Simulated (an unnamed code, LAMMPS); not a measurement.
**Mg2+ triflate in trimethyl phosphate and diglyme at 340 K (131 atoms): cheaper and dearer calculations compared**

One fixed geometry of Mg2+ triflate in trimethyl phosphate and diglyme at 340 K (131 atoms) is solved on a ladder of settings. A setting counts as converged where the r.m.s. difference of forces stays under 1 % of the r.m.s. force.

Program: the unnamed code. Level of theory: Kohn-Sham DFT, PBE+D3(BJ), PAW (set soft_2), plane waves. Results are calculated unless marked as measured.

Most raw output is cut from this account.

### 1. The starting structure

The cell holds 131 atoms: 26 C, 28 O, 64 H, 4 P, 2 S, 6 F and 1 Mg. Cell: a = 11.605 Å, b = 11.605 Å, c = 11.605 Å, α = 90.0°, β = 90.0°, γ = 90.0°. 4 trimethyl phosphate, 2 diglyme, 1 Mg2+, 2 triflate placed at random, at 1.22 g/cm³; overlaps pushed apart, then 10 ps at 550 K with divalent ions of Li, Roberts, Chakravorty and Merz (J. Chem. Theory Comput. 9, 2733 (2013)); MMFF94 bonds, angles, torsions, charges and radii (Halgren, J. Comput. Chem. 17, 490 (1996)) in harmonic and 12-6 forms; charges of ions scaled by 0.8. Snapshot after 30 ps at 340 K and fixed volume.

Limits known from the start: The network of contacts between molecules at the start is that of the classical potential that made the cell, and needn't be the one that DFT or experiment would give. The density was typed from a rule of thumb and may lie off the real one at this temperature. Only the Γ point is sampled in the main run, in a cell whose shortest periodic width is 12 Å.

### 2. How the cell was made

A classical potential makes the cell.

This step: classical MD, divalent ions of Li, Roberts, Chakravorty and Merz (J. Chem. Theory Comput. 9, 2733 (2013)); MMFF94 bonds, angles, torsions, charges and radii (Halgren, J. Comput. Chem. 17, 490 (1996)) in harmonic and 12-6 forms; charges of ions scaled by 0.8 (LAMMPS 22 Jul 2025 - Update 4).

in.lmp

```
# Mg2+ triflate in trimethyl phosphate and diglyme
units real
atom_style full
boundary p p p
bond_style harmonic
angle_style harmonic
dihedral_style opls
improper_style harmonic
special_bonds lj 0 0 0.5 coul 0 0 0.75
read_data data.lmp
neigh_modify delay 0 every 1 check yes one 4000
comm_modify cutoff 12.0
timestep 0.5
thermo_style custom step time temp pe press density
thermo_modify norm yes
# push overlapping molecules apart
pair_style soft 2.6
pair_coeff * * 0.0
variable a equal ramp(1,60)
fix ad all adapt 1 pair soft a * * v_a
velocity all create 550 82305 mom yes dist gaussian
fix lim all nve/limit 0.03
fix lan all langevin 550 550 50 82306 zero yes
thermo 1000
run 3000 post no
unfix ad
pair_style lj/cut/coul/long 9.0
pair_modify mix arithmetic tail yes
pair_coeff 1 1 0.0678 3.3680   # C
pair_coeff 2 2 0.0763 3.0430   # O
pair_coeff 3 3 0.0216 2.5400   # H
pair_coeff 4 4 0.2596 3.1940   # P
pair_coeff 5 5 0.0763 3.0960   # O
pair_coeff 6 6 0.2681 3.4180   # S
# [... 20 lines left out ...]
compute msd all msd com yes
thermo 7500
fix md all nvt temp 340 340 100
run 30000 post no
print "== T340: mean square displacement over the hold $(c_msd[4]:%.2f) A^2"
unfix md
uncompute msd
write_dump all custom T340.dump id type xs ys zs modify sort id
```

Command:

```bash
> lmp -in in.lmp -log none -nocite
```

The input also reads data.lmp (atoms, bonds and types; not printed here).

### 3. Plane-wave single point

The first run fixes the reference, at a cutoff of 420 eV.

input.yaml

```yaml
crystal:
  lattice:
    - [11.60494, 0.0, 0.0]
    - [0.0, 11.60494, 0.0]
    - [0.0, 0.0, 11.60494]
  atoms:
    - { symbol: C, position: [0.72903, 0.04477, 0.31764] }
    - { symbol: O, position: [0.63227, 0.10826, 0.28193] }
    - { symbol: C, position: [0.58497, 0.17872, 0.37621] }
    - { symbol: C, position: [0.48386, 0.25072, 0.32929] }
    - { symbol: O, position: [0.51654, 0.32201, 0.23118] }
    - { symbol: C, position: [0.53813, 0.43507, 0.26706] }
    - { symbol: C, position: [0.56421, 0.51101, 0.16617] }
    - { symbol: O, position: [0.49318, 0.49279, 0.07081] }
    - { symbol: C, position: [0.52427, 0.57481, 0.98662] }
    - { symbol: H, position: [0.73914, 0.9756, 0.25474] }
    - { symbol: H, position: [0.72226, 0.01106, 0.40842] }
    - { symbol: H, position: [0.8084, 0.09624, 0.31495] }
    - { symbol: H, position: [0.547, 0.11675, 0.438] }
    - { symbol: H, position: [0.64944, 0.22666, 0.42412] }
    - { symbol: H, position: [0.4162, 0.19545, 0.30225] }
    - { symbol: H, position: [0.44618, 0.29616, 0.40108] }
    - { symbol: H, position: [0.60886, 0.43572, 0.32625] }
    - { symbol: H, position: [0.45603, 0.46533, 0.30302] }
    - { symbol: H, position: [0.56537, 0.5973, 0.20093] }
    - { symbol: H, position: [0.65154, 0.48261, 0.14834] }
    - { symbol: H, position: [0.45209, 0.57197, 0.92667] }
    - { symbol: H, position: [0.59214, 0.54375, 0.93472] }
    - { symbol: H, position: [0.55196, 0.65866, 0.00442] }
    - { symbol: C, position: [0.47444, 0.95415, 0.77614] }
    - { symbol: O, position: [0.50809, 0.06806, 0.79283] }
    - { symbol: C, position: [0.42156, 0.15051, 0.74521] }
    - { symbol: C, position: [0.4507, 0.27268, 0.78653] }
    - { symbol: O, position: [0.41597, 0.2912, 0.90182] }
    - { symbol: C, position: [0.30386, 0.34307, 0.89844] }
    - { symbol: C, position: [0.22258, 0.32917, 0.00556] }
    - { symbol: O, position: [0.30204, 0.36026, 0.10134] }
    - { symbol: C, position: [0.23599, 0.38366, 0.20198] }
    [... 93 atom lines left out ...]
    - { symbol: O, position: [0.27059, 0.05092, 0.9687] }
    - { symbol: C, position: [0.37146, 0.91365, 0.13031] }
    - { symbol: F, position: [0.47474, 0.88824, 0.07845] }
    - { symbol: F, position: [0.30463, 0.81446, 0.10932] }
    - { symbol: F, position: [0.39376, 0.90338, 0.24422] }
    - { symbol: Mg, position: [0.47002, 0.30653, 0.06431] }
kpoints:
  mp_grid: { grid: [1, 1, 1] }
hamiltonian:
  xc: pbe
  dispersion: d3bj
scf:
  occupations: { method: fixed }
output:
  forces: true
  stress: true
  populations: intrinsic
  dos:
    method: { smearing: { sigma: 0.08 } }
    de: 0.1
    projected: { site_lists: { C: [C], F: [F], H: [H], Mg: [Mg], O: [O] } }
  eigenvalues: true
  write_density: true
  write_potential: true
  volumetric_format: npy
  elf: true
```

Command:

```bash
> dft run input.yaml --threads 8 --pin off --max-ram 15872MiB --backend cpu --events-out ev --progress --plain --runs-dir out
```

It took 12 s on 8 threads of AMD EPYC 7R43, shared host; peak memory 2 GiB.

The program notes that the exchange-correlation potential is rough where the density is thin.

The run gave:

* free energy: -35030.8206 eV
* free energy per atom: -267.4108 eV/atom
* SCF cycles: 11
* pressure: 1.018 GPa
* r.m.s. force component: 0.9835 eV/Å
* longest force: 5.356 eV/Å
* Fermi energy: -0.4668 eV
* gap (highest filled to lowest empty level): 4.413 eV

The r.m.s. force component of 0.98 eV/Å and the pressure of 1.0 GPa set the scale for the differences below.

### 4. K-mesh 2×2×2

A denser mesh tests the sampling of the Brillouin zone.

input.yaml, the sections that differ from step 3:

```yaml
kpoints:
  mp_grid: { grid: [2, 2, 2] }
output:
  forces: true
  stress: true
  populations: intrinsic
  dos:
    method: { smearing: { sigma: 0.1 } }
    de: 0.1
    projected: { site_lists: { C: [C], F: [F], H: [H], Mg: [Mg], O: [O] } }
  eigenvalues: true
# crystal, hamiltonian, scf: as in step 3
```

It took 93 s on 8 threads; peak memory 12 GiB; 12 min of CPU time.

The program notes that it cut back its work space to fit the memory limit.

Forces differ from the reference by 1.5 meV/Å r.m.s., 0.15 % of their size, well within a tolerance of 1 %; the energy by +0.18 meV/atom. It took 93 s and 11 cycles; the reference's time can't be set against it, since the two runs asked for unlike analyses.

### 5. Cutoff 600 eV

A higher cutoff tests whether the basis of the reference is converged. It goes from 420 to 600 eV.

input.yaml, the sections that differ from step 4:

```yaml
kpoints:
  mp_grid: { grid: [1, 1, 1] }
output:
  forces: true
  stress: true
  populations: true
  dos:
    method: { smearing: { sigma: 0.15 } }
    de: 0.1
    projected: { site_lists: { C: [C], F: [F], H: [H], Mg: [Mg], O: [O] } }
  eigenvalues: true
basis:
  ecutwfc: "600 eV"
# crystal, hamiltonian, scf: as in step 4
```

Run time: 20 s. Hardware: 8 threads; peak memory 3.1 GiB; 2.3 min of CPU time.

Forces differ from the reference by 4.7 meV/Å r.m.s., 0.48 % of their size, within a tolerance of 1 %; the energy by -3.5 meV/atom and the pressure by -0.023 GPa. It took 20 s and 11 cycles; the reference's time can't be set against it, since the two runs asked for unlike analyses.

### 6. Support functions high

The cell is solved in localised support functions. Besides, the program derives a nominal cutoff of 795 eV for this run, against the reference's 420.

This step: Kohn-Sham DFT, PBE+D3(BJ), PAW (set soft_2), localised support functions (high) (unnamed code).

Edit input.yaml of step 5 so:

```diff
@@ -14,2 +14,4 @@
   occupations: { method: fixed }
+  eigensolver: { kind: { support_functions: { accuracy: high } } }
+  max_iter: 150
 output:
@@ -23,3 +25 @@
   eigenvalues: true
-basis:
-  ecutwfc: "600 eV"
```

The job ended after 8.6 min (8 threads; peak memory 14 GiB).

The program notes that the band table was not solved further than the SCF left it, no search for missed states was made and it switched symmetry off.

Keys that differ from the reference: support_functions.accuracy = "high" and scf.max_iter = 150.

Forces differ from the reference by 5.1 meV/Å r.m.s., 0.52 % of their size, within a tolerance of 1 %; the energy by -4.5 meV/atom and the pressure by -0.030 GPa. It took 8.6 min and 21 cycles; the reference's time can't be set against it, since the two runs asked for unlike analyses.

### 7. Functional LDA (no dispersion)

LDA has no gradient correction and tends to overbind. Besides, the dispersion term is dropped.

This step: Kohn-Sham DFT, LDA, PAW (set soft_2), plane waves (unnamed code).

input.yaml, the sections that differ from step 6:

```yaml
hamiltonian:
  xc: lda
scf:
  occupations: { method: fixed }
output:
  forces: true
  stress: true
  populations: intrinsic
  dos:
    method: { smearing: { sigma: 0.15 } }
    de: 0.1
    projected: { site_lists: { C: [C], F: [F], H: [H], Mg: [Mg], O: [O] } }
  eigenvalues: true
# crystal, kpoints: as in step 6
```

The job ended after 16 s (8 threads; peak memory 1.9 GiB).

Keys that differ from the reference: hamiltonian.dispersion removed and hamiltonian.xc = "lda".

Forces differ from the reference by 310 meV/Å r.m.s., 32 % of their size; the pressure by -2.4 GPa and the gap by -0.25 eV.

### 8. Another setting: crystal.symmetry.detect = false

Changed here: crystal.symmetry.detect = false.

This step: Kohn-Sham DFT, PBE+D3(BJ), PAW (set soft_2), plane waves (unnamed code).

Edit input.yaml of step 7 so:

```diff
@@ -7,2 +7,3 @@
     [... the 131 atom lines of step 3 ...]
+  symmetry: { detect: false }
 kpoints:
@@ -10,3 +11,4 @@
 hamiltonian:
-  xc: lda
+  xc: pbe
+  dispersion: d3bj
 scf:
@@ -16,5 +18,5 @@
   stress: true
-  populations: intrinsic
+  populations: true
   dos:
-    method: { smearing: { sigma: 0.15 } }
+    method: { smearing: { sigma: 0.08 } }
     de: 0.1
```

Elapsed: 16 s, on 8 threads; peak memory 2 GiB.

Forces differ from the reference by 0 meV/Å r.m.s., 0 % of their size. It took 16 s and 11 cycles; the reference's time can't be set against it, since the two runs asked for unlike analyses.

### 9. All settings compared

Differences are against the plane-wave reference (Kohn-Sham DFT, PBE+D3(BJ), PAW (set soft_2), plane waves), whose r.m.s. force component is 0.983 eV/Å. Energies are set beside the reference only for runs with its functional, potentials and electron count. The program adds a Pulay correction for the finite basis to its stress, so pressure follows the cutoff otherwise than in a code without one. Times are for 8 threads of AMD EPYC 7R43, shared host. The reference's time includes ELF and grids, which some other runs skip.

```csv
run,"Δ force, r.m.s. (meV/Å)",share of r.m.s. force (%),Δ energy (meV/atom),Δ pressure (GPa),Δ gap (eV),cycles,time,host memory (GiB)
reference,-,-,-,-,-,11,12 s,2.0
k-mesh 2×2×2,1.46,0.148,0.176,5.0e-4,-0.0012,11,93 s,12
cutoff 600 eV,4.70,0.478,-3.47,-0.0226,0.001,11,20 s,3.1
support functions high,5.15,0.523,-4.53,-0.0298,0.001,21,8.6 min,14
functional LDA (no dispersion),310,31.5,-,-2.40,-0.251,11,16 s,1.9
crystal.symmetry.detect = false,0,0,-,0,0,11,16 s,2
```

### 10. The reference in detail

The comparisons rest on this run, so its electronic structure is set out here.

Neighbours are counted within 1.34 Å (H-C), 1.73 Å (O-C), 2.08 Å (O-P), 1.88 Å (O-S), 2.58 Å (O-Mg), 1.85 Å (C-C), 1.62 Å (C-F), 2.21 Å (C-S).

Length of the force by element and coordination:

```csv
element,coordination,atoms,mean length of the force (eV/Å),spread,least,most
C,all,26,2.11,0.871,0.618,4.09
F,all,6,1.03,0.417,0.642,1.90
H,all,64,0.994,0.572,0.110,2.52
Mg,all,1,1.12,0,1.12,1.12
O,all,28,1.76,0.919,0.657,5.36
O,1,8,1.71,0.766,0.657,2.87
O,2,16,1.88,1.06,0.957,5.36
O,3,4,1.38,0.149,1.22,1.60
P,all,4,2.49,1.30,1.36,4.59
S,all,2,1.80,1.20,0.595,3.00
```

Intrinsic-atomic-orbital charges by element and coordination:

```csv
element,coordination,atoms,mean charge (e),spread,least,most
C,all,26,-0.189,0.230,-0.357,0.559
F,all,6,-0.278,0.0089,-0.292,-0.262
H,all,64,0.183,0.0175,0.140,0.215
Mg,all,1,1.62,0,1.62,1.62
O,all,28,-0.698,0.203,-0.989,-0.388
O,1,8,-0.941,0.0233,-0.984,-0.906
O,2,16,-0.640,0.150,-0.989,-0.388
O,3,4,-0.444,0.0126,-0.453,-0.422
P,all,4,2.07,0.0431,2.01,2.13
S,all,2,2.25,0.0018,2.25,2.25
```

States in the cell by windows of 1 eV, zero at the Fermi level; the larger projections on atomic orbitals stand beside the total:

```csv
from (eV),to (eV),total,O p,C p,H s,F p,O s,C s
-18,-17,3.7,0.2,0.0,0.0,0.0,2.6,0.0
-17,-15,0.0,0.0,0.0,0.0,0.0,0.0,0.0
-15,-14,4.0,0.8,0.4,0.7,0.0,0.1,2.1
-14,-13,6.1,1.3,0.4,1.1,0.0,0.3,2.6
-13,-12,16.5,3.3,0.5,2.9,1.2,0.8,5.4
-12,-11,17.2,3.1,0.8,4.6,0.1,1.1,6.6
-11,-10,6.3,0.8,1.2,1.1,0.8,0.6,1.2
-10,-9,10.7,1.7,2.4,1.9,1.1,1.1,1.5
-9,-8,18.4,3.8,4.4,1.5,5.3,0.8,0.6
-8,-7,25.9,9.8,8.4,3.1,0.5,1.2,0.5
-7,-6,31.8,12.1,11.9,4.7,0.3,1.0,0.3
-6,-5,56.3,16.7,17.6,8.1,9.6,1.6,0.3
-5,-4,27.5,6.2,6.9,3.9,8.4,0.8,0.1
-4,-3,38.7,14.1,11.2,7.2,3.6,1.0,0.1
-3,-2,37.3,24.5,5.1,4.8,0.4,0.6,0.2
-2,-1,36.8,27.4,3.5,3.6,0.5,0.2,0.3
-1,0,10.3,8.8,0.4,0.8,0.0,0.0,0.0
0,1,0.5,0.4,0.0,0.1,0.0,0.0,0.0
1,4,0.0,0.0,0.0,0.0,0.0,0.0,0.0
4,5,8.6,0.7,1.9,1.5,0.2,0.7,0.6
```

The curve was stored every 0.10 eV, coarse against its broadening of 0.08 eV, so these counts are rough.

With fixed occupations the program's Fermi level is the highest filled level; weight inside the gap is the broadening of levels at its edges.

Between -26 and -18 eV lie 60 more states.

Not all projections were asked for or kept, so they needn't add up to the total.

The levels nearest the highest filled one (over half full), pooled over k-points and spins:

```csv
level less the highest filled one (eV),occupation
-1.01,2
-0.736,2
-0.698,2
-0.256,2
-0.0532,2
0,2
4.41,0
4.65,0
4.80,0
4.99,0
5.07,0
5.14,0
```

ELF in the bc plane at fractional x = 0.318, with atoms of C and O and H and S and F within 0.2 Å of it. It is the smooth field of the valence electrons, not physical close to the nuclei.

Values in units of 1e-1, 13 rows by 16 columns, each cell a mean:
```
7.9 7.6 2.3 0.2 2.5 4.9 5.8 5.9 1.5 0.1 0.0 0.0 0.4 0.2 0.2 3.6
2.9 2.6 0.7 0.4 3.6 4.2 8.8 9.8 3.7 0.0 0.0 0.0 0.0 0.3 1.2 0.9
0.5 6.7 8.5 1.6 1.6 3.8 2.9 2.9 0.3 0.6 3.1 2.2 0.1 0.3 2.9 1.9
0.5 6.6 7.0 1.4 0.3 0.5 0.3 0.2 0.2 4.5 8.2 4.6 2.1 4.6 0.8 0.2
0.0 0.4 0.4 0.1 0.1 1.5 7.3 6.3 0.5 3.9 5.8 4.1 7.9 9.9 5.1 0.1
0.1 0.1 0.1 0.1 0.1 2.4 7.3 7.2 2.5 0.2 3.1 8.6 7.6 5.4 1.9 0.1
4.5 6.2 2.2 0.0 0.1 0.9 4.9 9.6 8.1 0.5 4.7 9.8 7.8 0.7 0.0 0.6
8.8 9.7 4.1 0.1 0.1 0.2 1.9 6.0 5.3 0.3 0.7 3.7 1.8 0.0 0.4 2.7
2.2 2.7 0.4 0.4 0.1 1.5 4.7 2.2 0.2 0.0 0.0 0.0 0.0 0.5 0.8 0.8
0.5 1.7 0.7 0.2 0.2 4.6 9.5 7.2 0.7 0.0 0.0 0.1 0.2 2.2 5.3 2.2
3.0 5.1 2.1 0.2 1.4 3.8 4.3 1.9 0.2 0.0 0.1 1.8 5.0 3.6 3.0 2.9
4.9 3.3 2.9 0.5 4.9 7.5 7.8 4.0 0.1 0.0 0.1 3.1 7.9 6.8 5.6 7.8
6.1 5.2 2.3 0.3 1.4 3.8 4.2 1.7 0.1 0.0 0.0 1.2 5.4 5.1 1.2 2.9
```
Columns run along b (11.6 Å), rows up along c (11.6 Å). Atoms in or near the plane, at fractional coordinates: C at (0.34, 0.90), O at (0.36, 0.10), H at (0.12, 0.77), H at (0.44, 0.89), H at (0.07, 0.43), H at (0.83, 0.65), H at (0.72, 0.53), H at (0.47, 0.48), S at (0.06, 0.08), F at (0.81, 0.11).

[end of part 1 of 2]

[Logs are printed without paths, hosts, clocks, repeated set-up lines and the standing remarks that a program may print on its own settings, such as how far it seeks lower states.]

[Hosts, paths, dates, database ids (printed as entryN), source tags and the programs' standing remarks are cut or masked in the printed files.]

[The MMFF94 radii named for the starting cell were scaled by 0.96; in molecules described by MMFF94, hydrogen bound to N, O or S took a small fixed 12-6 site in their place.]
